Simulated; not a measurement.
# Te_N (0) in a 72-atom cell of GaN (P6_3mc), part 2 of 2

One charge state (0) of a substitutional impurity in GaN (P6_3mc), run in a cell of 72 host atoms with 1 N taken out and 1 Te put in.

Plane-wave PAW DFT, r2SCAN; relaxation and single points of a defect supercell.

So far: Set-up; Relaxing the atoms, r2SCAN.

## 3. Levels and charges at this geometry

Level of this step: plane-wave PAW DFT, r2SCAN; single point of a neutral defect supercell on the structure relaxed with r2SCAN; PAW set soft_1.

The relaxed structure is kept and the sampling changed to a 2×2×2 shifted mesh. This run also reports how far each state near the gap is spread, and the spin density at the nuclei.

The sampling is now a 2×2×2 shifted mesh.

q0_M1.point/input.yaml reads:

```yaml
crystal:
  checkpoint: "../q0_M1.relax.run"
  host: checkpoint
basis:
  ecutwfc: 500
  xc_grid: 2
hamiltonian:
  xc: r2scan
  pseudopotentials: { kind: paw, paw: { folder: soft_1 } }
kpoints:
  mp_grid: { grid: [2, 2, 2], shift: [0.5, 0.5, 0.5] }
magnetization:
  spin_polarized: true
  initial_magnetization: 1
  spin_locking: { lock_magnetization: hard }
scf:
  occupations: { method: fermi_dirac, width: 0.01 }
  max_iter: 60
output:
  forces: true
  eigenvalues: true
  charged_corrections:
    epsilon: [5.83, 5.83, 6.02]
    static_epsilon: [10.1, 10.1, 11.19]
    defect_position: [0.555556, 0.444444, 0.437947]
  eigenstates: { localisation: true }
  populations: true
  efg: {}
checkpoint:
  read: "../q0_M1.relax.run"
  write: "../q0_M1.point.run"
  compress: false
  write_wavefunctions: false
  write_every: 100000
```

Launch:

```sh
dft run input.yaml --threads 4 --pin off --max-ram 15073MiB --backend cpu --events-out ev --progress --plain --runs-dir out
```

Numbers of over 12 decimals in the logs are rounded to 6 here.

The program printed:

```text
[...]
crystal.checkpoint: the structure is that of <dir>, a `relax` run, at its step 8: its result, under r2scan at a charge of 0 e; 72 atoms read, 0 with a starting moment; crystal.structure_sha256 for this input is
Te: output.efg is read without spin–orbit coupling, which moves field gradients at and beside such atoms by some per cent and up to a factor of two; PAW files take it under magnetization.noncollinear and magnetization.spin_orbit
[...]
Crystal: 72 atoms, lattice volume = 818.845 Å³
Basis set: ecut = 500 eV, 20899 PW (Γ), exchange–correlation on 144×144×160 points (8 copies of the dense FFT grid, shifted against one another)
Bands: 402, of which v1, the nominal top of the filled ones, is band 330 counted from 1 (329 counted from 0)
Symmetry: 1 space group operations
[...]
k-points: 4 of 8 (time reversal used)
[...]
Stability of the state it starts from, as read at its close in the collinear treatment: not read, because the mixer in use, unlike msr1, does not test its closes by its own steps (another_mixer); its run was given moments
Starting moments: Σ|m| = 1 μB on 72 of 72 sites; this step starts from the density that it was given
[...]
SCF iter  11: F=-156952.770276 eV  HF=-156952.770276 eV  |F-HF|=1.34e-9  |Δ(HF+E_count)|=   9.11e-9  Δρ=8.29e-7 (↑8.15e-7 ↓8.29e-7)  dr2=1.16e-8  dr2_τ=1.02e-10  dr2_m=3.58e-10  M=1.000 μB ∫|m|=1.097 μB  ethr=7.58e-12  ⟨swp⟩=3.0  Hψ=8200  notcnv=0
SCF 1 converged in 11 iterations: F = -156952.770276 eV  dr2 = 1.16e-8
[...]
this state was not tested for a lower state beside it, because the mixer in use, unlike msr1, does not test its closes by its own steps (another_mixer; see scf.mixing.algorithm and scf.lower_state_search)
SCF converged after 11 iterations
Magnetization: 1.0000 μB (330.0000 up, 329.0000 down)
Absolute magnetization: 1.0607 μB (∫|ρ↑−ρ↓|, with the PAW one-centre terms)
[...]
Per-site moments (μB) at R_I (Å): [(0.00195383, 0.799837), (0.00277409, 0.798905), (0.013491, 0.787395), [... 69 left out ...]
Free energy (F): -156952.770276 eV
[...]
Internal energy: -156952.770276 eV  (E = F + TS)
E sigma→0 (E₀):  -156952.770276 eV
Fermi energy:    13.323539 (↑ 13.804273, ↓ 11.592369) eV
[...]
--- Forces (eV/Å), atoms counted from 1 ---
  atom   1  Ga    -0.03209980     0.00320032    -0.01486296
  atom   2  Ga    -0.00266420    -0.02523486     0.00572571
  atom   3  N      0.00653123    -0.05296104     0.01579025
  [... 22 atoms left out ...]
  atom  26  Ga     0.03604475     0.01674871     0.00853856
  atom  27  N     -0.01171970    -0.01305990    -0.00790812
  [... 5 atoms left out ...]
  atom  33  Ga    -0.00838170     0.01016131     0.00898118
  atom  34  Ga     0.09023007    -0.03816895    -0.02592879
  atom  35  Te    -0.01742854     0.00186599    -0.02777622
  [... 1 atom left out ...]
  atom  37  Ga     0.00662753    -0.00118367     0.01083952
  [... 20 atoms left out ...]
  atom  58  Ga    -0.04785689    -0.06147616    -0.01918492
  atom  59  N     -0.01167863     0.02972489     0.03678438
  [... 7 atoms left out ...]
  atom  67  N      0.04529054     0.00730940     0.02020032
  [... 5 atoms left out ...]
  max |Σ_I F_I| component: 3.69e-3 eV/Å
--- PAW observables at the nuclei: V_zz in 10²¹ V/m², potentials from the cell's mean, atoms counted from 1 ---
  [... 4 lines on atoms farther from the defect left out ...]
  atom   3  N  V_zz =    -2.287545   η = 0.7541   by run symmetry: allowed
            electrostatic potential = -518.488283 V   contact ρ = 1412.676322 e/Å³   contact ρ_s (e/Å³): all electrons +0.529218, valence +0.519529
  [... 44 lines on atoms farther from the defect left out ...]
  atom  26  Ga V_zz =    +8.222695   η = 0.0305   by run symmetry: allowed
[...]
atom  27  N  V_zz =    -2.170260   η = 0.7918   by run symmetry: allowed
[...]
atom  33  Ga V_zz =   +11.188605   η = 0.0181   by run symmetry: allowed
[...]
atom  34  Ga V_zz =    +8.167811   η = 0.0311   by run symmetry: allowed
[...]
atom  35  Te V_zz =    +3.122289   η = 0.0985   by run symmetry: allowed
[...]
atom  37  Ga V_zz =    +1.849087   η = 0.0667   by run symmetry: allowed
[...]
atom  58  Ga V_zz =    +8.313390   η = 0.0171   by run symmetry: allowed
[...]
atom  59  N  V_zz =    -2.219843   η = 0.8050   by run symmetry: allowed
[...]
atom  67  N  V_zz =    -2.357213   η = 0.7811   by run symmetry: allowed
[...]
--- Band table (eV; the first three rows and the last of 8) ---
[...]
[... further k-points left out ...]
--- Löwdin populations: 72 sites ---
  site symbol       q [e]    m [muB]
     0     Ga     12.1506     0.0096
     1     Ga     12.1453     0.0119
     2      N      5.8205     0.0159
  [... 22 atoms left out ...]
    25     Ga     12.3772     0.0284
    26      N      5.8196     0.0142
  [... 5 atoms left out ...]
    32     Ga     12.3364     0.0144
    33     Ga     12.3853     0.0448
    34     Te     15.5936    -0.0034
  [... 1 atom left out ...]
    36     Ga     12.1738     0.0324
  [... 20 atoms left out ...]
    57     Ga     12.3796     0.0341
    58      N      5.8192     0.0156
  [... 7 atoms left out ...]
    66      N      5.8208     0.0177
  [... 5 atoms left out ...]
  spilling = 0.001776 (of n_electrons = 659.000000)
```

The job ended after 7.2 min (4 threads of Arm Neoverse V2, shared host; peak memory 8.1 GiB; 27 min of CPU time).

Reading the cycles: dr2 is the Hartree energy of the density residual (eV), the measure of convergence; HF is the Harris–Foulkes estimate of the energy, which meets the free energy F at convergence.

Under r2SCAN at a 2×2×2 shifted mesh the largest force component on this structure is 0.10 eV/Å, so it isn't at rest in these settings.

States next to the filling edge at the first k-point, on the run's own zero (eigenstates.tsv). The participation number counts the atoms that a state is spread over, of 72; bands count from 0.

```
spin  band  energy (eV)  occupation  participation  largest share on  share
down   323        9.262        1.00           36.6               N12   0.05
down   324        9.392        1.00           43.6               N51   0.04
down   325        9.451        1.00           40.8               N55   0.05
down   326        9.548        1.00           20.8              Te35   0.16
down   327        9.749        1.00           17.9              Te35   0.17
down   328        9.895        1.00           13.0              Te35   0.20
down   329       13.663        0.00           61.3              Ga34   0.03
down   330       14.239        0.00           39.4              Ga26   0.07
down   331       14.393        0.00           42.2              Ga34   0.08
down   332       14.614        0.00           55.9              Ga58   0.04
down   333       14.688        0.00           58.7              Ga33   0.04
  up   324        9.367        1.00           43.5               N51   0.04
  up   325        9.427        1.00           40.5               N55   0.05
  up   326        9.524        1.00           20.8              Te35   0.16
  up   327        9.727        1.00           17.6              Te35   0.18
  up   328        9.870        1.00           12.9              Te35   0.20
  up   329       13.561        1.00           56.2              Ga34   0.04
  up   330       14.119        0.00           37.4              Ga58   0.07
  up   331       14.271        0.00           36.7              Ga34   0.10
  up   332       14.541        0.00           52.9              Ga58   0.05
  up   333       14.640        0.00           58.8               N28   0.04
  up   334       14.755        0.00           59.4              Ga34   0.04
```

Valence electrons by atom (Löwdin), nearest atoms first, with the excess over far atoms of the same element, which can also hold differences between inequivalent host sites (the log counts sites from 0):

```
atom  distance from the centre (Å)  electrons  excess
Te35                          0.06     15.594       -
Ga26                          2.38     12.377   0.221
Ga58                          2.39     12.380   0.223
Ga34                          2.41     12.385   0.229
Ga33                          2.51     12.336   0.180
Ga37                          3.23     12.174   0.017
 N27                          3.24      5.820  -0.005
  N3                          3.24      5.821  -0.004
```

The atoms' spheres hold 0.57 of the 1 μB, none over 0.03 μB.

Contact couplings A = (2/3) μ0 ge μB gN μN ρs / (2S h), for each element's most abundant magnetic isotope:

```
atom  isotope  distance from the centre (Å)  contact spin density (e/Å³)  A (MHz)
Ga37     69Ga                          3.23                         2.74    436.9
Ga34     69Ga                          2.41                         1.35    214.5
Ga58     69Ga                          2.39                         1.01    161.8
Ga66     69Ga                          3.74                        0.891    142.1
 Ga2     69Ga                          3.74                        0.853    136.0
Ga26     69Ga                          2.38                        0.842    134.2
Ga50     69Ga                          3.73                        0.790    125.9
Ga17     69Ga                          5.85                        0.784    125.0
Ga41     69Ga                          3.74                        0.707    112.7
 Ga9     69Ga                          3.74                        0.695    110.8
```

From the caveats of place-levels on the r2SCAN run of this state at a 2×2×2 shifted mesh, each cut to its opening words:

- charge 0 (1 μB): a band-filling correction moves a carrier to the host's band edge, which changes its energy by -0.872 eV
- charge 0 (1 μB): its displacements don't fall off away from the defect: farther atoms stand 0.029 Å off the host's places
- charge 0 (1 μB): its moments are held at its close (magnetization.spin_locking), by a field of 0.241 eV a Bohr magneton, and its energy and levels are of the state that this [...]
- charge 0 (1 μB): flagged: stability check not made

## 4. Summary of results

| Quantity | Value |
| --- | --- |
| charge | 0 |
| total moment | 1.00 μB, locked in the input |
| energy gained in the first finished relaxation of this state as set up | 16.76 eV, from the randomly displaced start |
| largest displacement from the ideal sites | 0.56 Å |
| neighbours of Te35 | Ga 2.41, Ga 2.41, Ga 2.42, Ga 2.45, N 3.23, N 3.24, N 3.24, N 3.25, N 3.25, N 3.25, N 3.25, N 3.26, N 3.26, Ga 3.29 Å |
| move of Te35 off its site | 0.07 Å |
| states at the filling edge | highest filled above lowest empty |

**Reading.** At charge 0 the cell relaxes by 16.76 eV from its start (a figure that depends in part on that start) in its first finished relaxation; after the last one (r2SCAN) atoms stand up to 0.56 Å from the ideal sites. place-levels (r2SCAN) holds charge 0 at 1 μB, and puts (+1/0) at 2.41 eV (with band filling) and (0/−1) at 3.63 eV (with band filling) above the valence top, with a gap of 2.35 eV. The energy fell by 16.760 eV from the randomly displaced start; against the sites as typed, Ga33 ends farthest off, by 0.56 Å, once the mean shift is taken out. Under r2SCAN at a 2×2×2 shifted mesh, the highest filled level lies above the lowest empty one, over k-points or spin channels, under a smearing of 0.01 eV. Under r2SCAN at a 2×2×2 shifted mesh, the place-levels run that reads this state adds a band-filling term of -0.87 eV, which it does where it finds carriers beyond a band edge of the host. Under r2SCAN the spin or a carrier reads as spread out; as far as it is, those hyperfine couplings shrink as the cell grows and aren't those of a centre alone. Keep in mind: r2SCAN makes the gap too small and tends to spread out bound carriers; spin–orbit coupling, which can matter with heavy atoms, is left out; force components of up to 0.10 eV/Å remain in a run at the final settings.

[Logs are printed without paths, hosts, clocks, repeated set-up lines and the standing remarks that a program may print on its own settings, such as how far it seeks lower states.]

[Hosts, paths, dates, database ids (printed as entryN), source tags and the programs' standing remarks are cut or masked in the printed files.]

[A defect's name tells the site on which it was built; relaxed atoms can leave that site.]

[For some hosts the program warned that the k-mesh of the response run may be too coarse for force constants and the static dielectric constant; such warnings are not shown here.]
